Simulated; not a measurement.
# The self-interstitial Mg_i (6-fold void) in MgH2 (Pbcn) at charge +2, part 2 of 2

Aim: the structure, spin and electronic states of Mg_i (6-fold void) in MgH2 (Pbcn) with charge +2. The model is a cell of 96 host atoms with 1 Mg put in.

Plane-wave PAW DFT, PBEsol; relaxation and single points of a defect supercell at fixed charge in a uniform background.

So far: The starting structure; Geometry, PBEsol.

## (3) Single point on the relaxed structure

Level of this step: plane-wave PAW DFT, PBEsol; single point of a charged defect supercell on the structure relaxed with PBEsol.

The relaxed structure is kept and the sampling changed to a 2×2×2 shifted mesh. This run also reports how far each state near the gap is spread.

The sampling is now a 2×2×2 shifted mesh.

File qp2.point/input.yaml:

```yaml
crystal:
  checkpoint: "../qp2.relax.run"
  host: checkpoint
total_charge: 2
basis:
  ecutwfc: 420
  xc_grid: 2
hamiltonian:
  xc: pbesol
kpoints:
  mp_grid: { grid: [2, 2, 2], shift: [0.5, 0.5, 0.5] }
scf:
  occupations: { method: fermi_dirac, width: 0.01 }
  max_iter: 80
output:
  forces: true
  eigenvalues: true
  charged_corrections:
    epsilon: [4.23, 4.33, 4.34]
    static_epsilon: [11.82, 11.4, 11.83]
    defect_position: [0.255245, 0.312517, 0.117959]
  eigenstates: { localisation: true }
  populations: true
  band_densities: [{ bands: [v1, v1] }, { bands: [c1, c1] }]
  write_density: true
  write_potential: true
  volumetric_format: npy
  elf: true
checkpoint:
  read: "../qp2.relax.run"
  write: "../qp2.point.run"
  compress: false
  write_wavefunctions: false
  write_every: 100000
```

The run is started by

```bash
$ dft run input.yaml --threads 4 --pin off --max-ram 7536MiB --backend cpu --events-out ev --progress --plain --runs-dir out
```

Numbers of over 12 decimals in the logs are rounded to 6 here.

Log:

```text
[...]
crystal.checkpoint: the structure is that of <dir>, a `relax` run, at its step 5: its result, under pbesol at a charge of 2 e; 97 atoms read, 0 with a starting moment; crystal.structure_sha256 for this input is
[...]
Crystal: 97 atoms, lattice volume = 945.341 Å³
Basis set: ecut = 420 eV, 18469 PW (Γ), exchange–correlation on 120×150×144 points (8 copies of the dense FFT grid, shifted against one another)
Bands: 293, of which v1, the nominal top of the filled ones, is band 196 counted from 1 (195 counted from 0)
Symmetry: 1 space group operations
[...]
k-points: 4 of 8 (time reversal used)
[...]
SCF iter   4: F=-64125.462193 eV  HF=-64125.462193 eV  |F-HF|=1.51e-9  |Δ(HF+E_count)|=   2.07e-7  Δρ=9.63e-7  dr2=6.33e-9  ethr=2.55e-11  ⟨swp⟩=14.0  Hψ=7971  notcnv=0
SCF 1 converged in 4 iterations: F = -64125.462193 eV  dr2 = 6.33e-9
[...]
SCF converged after 4 iterations
Free energy (F): -64125.462193 eV
[...]
Internal energy: -64125.462193 eV  (E = F + TS)
E sigma→0 (E₀):  -64125.462193 eV
Fermi energy:    4.228819 eV
[...]
--- Forces (eV/Å), atoms counted from 1 ---
  atom   1  Mg    -0.00189493    -0.00543775    -0.00188733
  atom   2  Mg     0.00887136     0.00069287    -0.00187073
  [... 2 atoms left out ...]
  atom   5  H      0.00828129     0.00198064    -0.00254539
  atom   6  H      0.00039103     0.00328616     0.00341107
  [... 1 atom left out ...]
  atom   8  H     -0.00504624     0.00122656    -0.00194855
  [... 1 atom left out ...]
  atom  10  H     -0.00395594    -0.00589881    -0.00019401
  atom  11  H      0.00115271     0.00122884     0.00254652
  [... 1 atom left out ...]
  atom  13  Mg     0.00133567    -0.00592537     0.00191345
  [... 5 atoms left out ...]
  atom  19  H      0.00098834     0.00665991    -0.00747693
  [... 30 atoms left out ...]
  atom  50  Mg    -0.00981989     0.00027112     0.00333417
  [... 46 atoms left out ...]
  atom  97  Mg     0.00008244     0.00098451    -0.00118081
  max |Σ_I F_I| component: 2.46e-6 eV/Å
[...]
F Makov-Payne    = n/a  (the rows are of the electrons' constant alone; dft place-levels tells what screens the charge)
[...]
--- Band table (eV) ---
[...]
[... further k-points left out ...]
--- Löwdin populations: 97 sites ---
  site symbol       q [e]
     0     Mg      8.5790
     1     Mg      8.5978
  [... 2 atoms left out ...]
     4      H      1.6475
     5      H      1.6576
  [... 1 atom left out ...]
     7      H      1.6477
  [... 1 atom left out ...]
     9      H      1.6536
    10      H      1.6535
  [... 1 atom left out ...]
    12     Mg      8.5790
  [... 5 atoms left out ...]
    18      H      1.6577
  [... 30 atoms left out ...]
    49     Mg      8.5978
  [... 46 atoms left out ...]
    96     Mg      8.6457
  spilling = 0.007212 (of n_electrons = 392.000000)
--- Band densities, each state counted as filled ---
  window                                       electrons  max residual (eV)  cut levels
  bands: [v1, v1]                               2.000000             1.2e-9           0
  bands: [c1, c1]                               2.000000             1.3e-4           0
```

Run time: 79 s. Hardware: 4 threads of Arm Neoverse V1, shared host; peak memory 4.7 GiB; 5.1 min of CPU time.

In the SCF lines HF is the Harris–Foulkes energy and dr2 the Hartree energy of the density residual, in eV; the loop may stop once dr2 is under the threshold and the program's other checks hold. Hψ counts applications of the Hamiltonian.

Under PBEsol at a 2×2×2 shifted mesh the largest force component on this structure is 0.01 eV/Å.

States next to the filling edge at the first k-point, on the run's own zero (eigenstates.tsv). The participation number counts the atoms that a state is spread over, of 97; bands count from 0.

```
spin  band  energy (eV)  occupation  participation  largest share on  share
both   190        2.032        2.00           48.2               H24   0.04
both   191        2.120        2.00           39.4               H69   0.07
both   192        2.135        2.00           48.5               H93   0.06
both   193        2.207        2.00           38.0               H46   0.06
both   194        2.259        2.00           48.9               H31   0.04
both   195        2.283        2.00           54.0               H90   0.03
both   196        6.166        0.00           71.8               H19   0.03
both   197        6.335        0.00           66.1               H10   0.04
both   198        6.564        0.00           75.1                H6   0.03
both   199        6.567        0.00           74.3               H19   0.03
both   200        6.814        0.00           80.8               H19   0.03
```

Under PBEsol at the first k-point of a 2×2×2 shifted mesh, the highest filled state is spread over 54 of 97 atoms, and the lowest empty one, 3.88 eV above it, is spread over 72 of 97 atoms.

Löwdin populations of the atoms near the centre, and their excess over far atoms of the same element, which can also hold differences between inequivalent host sites (the log counts sites from 0):

| atom | distance from the centre (Å) | electrons | excess |
| --- | --- | --- | --- |
| Mg97 | 0.15 | 8.646 | 0.082 |
| H8 | 1.82 | 1.648 | -0.017 |
| H5 | 1.82 | 1.648 | -0.017 |
| H19 | 1.83 | 1.658 | -0.007 |
| H11 | 1.96 | 1.653 | -0.011 |
| H10 | 1.97 | 1.654 | -0.011 |
| H6 | 2.00 | 1.658 | -0.007 |
| Mg50 | 2.64 | 8.598 | 0.034 |

Smooth density of the highest filled band in the ac plane at fractional y = 0.313, through the centre, with atoms of Mg and H within 0.45 Å of it.

Ten steps, logarithmic in the rise over the least value, from '_' (0.00 × 1e-2 Å⁻³) to '@' (4.99 × 1e-2 Å⁻³), each cell a mean:
```
________________::==--..________________::--==--..
__..::::....____..::::..__....::....____::--==::..
::--======::..__________..--==++==--::....::::....
--++####**==::__________::++######++--..________..
==**@@@@##==::__________--**%%@@%%**--..________..
==**%%%%**==::____..____--++##%%##++--..________..
::==++++==::..__......__::==++**++==::____....____
..::----::..____..::::....::------::..____........
....::::..______..::..........::....______........
......::..____....::::............______..::::::..
......::..____::--====--::__......____..--==++==--
::__......__..--++####++--..__....__..::==**##**++
--__________::==##@@%%**==..________..--++%%@@%%**
--..________::==**%%%%**==..________..--++%%@@%%++
::__________..--++**++==::..__....__..::==++**++==
..__......____..::----::......--::..__..::------::
__..----::________....____..::====::________..____
__..----::________________..::----..______________
__..::::..________..________......__________..____
________________......____________________....____
____________..____________..______________________
______..________________________________________..
______....______......________....________....____
________________::--::..________________..::::::..
```
Columns run along a (9.0 Å), rows up along c (9.8 Å). Atoms in or near the plane, at fractional coordinates: Mg at (0.95, 0.12), H at (0.11, 0.28), H at (0.38, 0.46), Mg at (0.00, 0.62), H at (0.11, 0.79), H at (0.38, 0.97), Mg at (0.55, 0.13), H at (0.62, 0.30), H at (0.89, 0.45), Mg at (0.50, 0.63), H at (0.61, 0.80), H at (0.88, 0.95), Mg at (0.25, 0.13).

Smooth density of the lowest empty band in the ac plane at fractional y = 0.313, through the centre, with atoms of Mg and H within 0.45 Å of it.

Ten steps, logarithmic in the rise over the least value, from '_' (0.03 × 1e-2 Å⁻³) to '@' (1.85 × 1e-2 Å⁻³), each cell a mean:
```
--==++##%%%%%%%%##++==****##**++==::::::::--==----
==++**##%%@@@@@@%%##**++********++====--==****++==
====++##%%@@@@@@@@%%##********++++++++++**####**++
++==--++##%%%%@@@@%%%%##**++========++****######**
******++++**##%%%%%%##****==------====++****##****
########====++**********++================++++****
##%%%%##**--::::::--========++++++====--::::--++**
++######**==--....::------==++**++++==--..__::--==
++++****++======++++++++++++==++++==------====--++
==--====------==**####**++==----::::--====++++++==
------::____::==**##%%##**++==::__..::==++++**++==
++++++++++==----++##%%%%##****++==----====++++++==
++**########**++==**####**********++++====--==--==
**####%%%%%%%%##**++====++**######****++==----==++
**####%%@@@@@@%%%%**====++**######****++++++++++++
****##%%@@@@@@@@%%##**++==++**##**++++==++++******
**++++**%%@@@@@@%%##**==----==**++--::----==++****
####**++**##%%%%##**++==----======------::::==**##
%%@@%%##**++****====++++++++++********++==..::++##
%%@@@@@@##====--==**####**++++**##%%####**++--==**
%%@@@@@@%%==++++##%%@@@@####****##%%%%%%%%##++**##
##%%%%%%**----==##@@@@@@%%**++==**##%%%%%%##**++**
******==::==++++##%%@@@@%%##++..--++**######**++++
========**####**++**##%%%%##**--__::==++++++++====
```
Columns run along a (9.0 Å), rows up along c (9.8 Å). Atoms in or near the plane, at fractional coordinates: Mg at (0.95, 0.12), H at (0.11, 0.28), H at (0.38, 0.46), Mg at (0.00, 0.62), H at (0.11, 0.79), H at (0.38, 0.97), Mg at (0.55, 0.13), H at (0.62, 0.30), H at (0.89, 0.45), Mg at (0.50, 0.63), H at (0.61, 0.80), H at (0.88, 0.95), Mg at (0.25, 0.13).

Valence density in the ac plane at fractional y = 0.313, through the centre, with atoms of Mg and H within 0.45 Å of it. It is the smooth field of the valence electrons, not physical close to the nuclei.

Ten steps, logarithmic in the rise over the least value, from '0' (0 e/Å³) to '9' (21 e/Å³), each cell a mean:
```
0000000124320000000013321
0000000112210000000013321
0001000001000001000011110
0122100000000122210000000
0234210000000134310000000
0133200000000123210000000
1111100000001111100000000
5310000000036510000000014
9610000000169830000000038
8510000000158730000000037
3100000000112200000000112
0000000012210000000001221
0000000123321000000012431
0000000123310000000012321
0000000011100001100001110
0011100000000012210000000
0133210000000124310000000
0234210000000123210000000
0122111000000111100000000
1011146510002552000000144
4100289830015884000000478
4100278720003663000000377
1000023211111110000000122
0000000123210000000011211
```
Columns run along a (9.0 Å), rows up along c (9.8 Å). Atoms in or near the plane, at fractional coordinates: Mg at (0.95, 0.12), H at (0.11, 0.28), H at (0.38, 0.46), Mg at (0.00, 0.62), H at (0.11, 0.79), H at (0.38, 0.97), Mg at (0.55, 0.13), H at (0.62, 0.30), H at (0.89, 0.45), Mg at (0.50, 0.63), H at (0.61, 0.80), H at (0.88, 0.95), Mg at (0.25, 0.13).

From the caveats of place-levels on the PBEsol run of this state at a 2×2×2 shifted mesh, each cut to its opening words:

- charge +2: it parts from the run at its places by a charge that spreads by about 3.1 Å along one vector (1.6 Å or more is wide), by its potential at epsilon [4.23, 4.33, [...]
- charge +2: its displacements don't fall off away from the defect: farther atoms stand 0.049 Å off the host's places

## (4) Results

* charge: +2
* total moment: none, the run has no spin polarisation
* energy gained in the first finished relaxation of this state as set up: 3.03 eV, from the start as set up
* largest displacement from the places given at the start: 0.44 Å
* neighbours of Mg97: H 1.88, H 1.89, H 1.90, H 1.91, H 1.92, H 1.92 Å
* highest filled state at the first k-point: spread over 54 of 97 atoms
* lowest empty state at the first k-point: 3.88 eV above it, spread over 72 of 97 atoms

At charge +2 the cell relaxes by 3.03 eV from its start (a figure that depends in part on that start) in its first finished relaxation; after the last one (PBEsol) atoms stand up to 0.44 Å from the places given at the start; at the first k-point the highest filled state is spread over 54 of 97 atoms and the lowest empty one lies 3.88 eV above it. place-levels (PBEsol) holds charge +2 at 0 μB, and puts (+2/+1) at 3.15 eV (no change of the lowest state) above the valence top, with a gap of 3.40 eV. The energy fell by 3.032 eV from the randomly displaced start; against the sites as typed, Mg50 ends farthest off, by 0.44 Å, once the mean shift is taken out. Against a neutral run at the same places, place-levels reads the difference in charge as wide (3.11 Å where it is widest against the cell, wide from 1.55 Å); the carrier so read can be that of either run. What this leaves open: the images are only 9.0 Å apart; PBEsol makes the gap too small and tends to spread out bound carriers.

[Logs are printed without paths, hosts, clocks, repeated set-up lines and the standing remarks that a program may print on its own settings, such as how far it seeks lower states.]

[Hosts, paths, dates, database ids (printed as entryN), source tags and the programs' standing remarks are cut or masked in the printed files.]

[A defect's name tells the site on which it was built; relaxed atoms can leave that site.]

[For some hosts the program warned that the k-mesh of the response run may be too coarse for force constants and the static dielectric constant; such warnings are not shown here.]
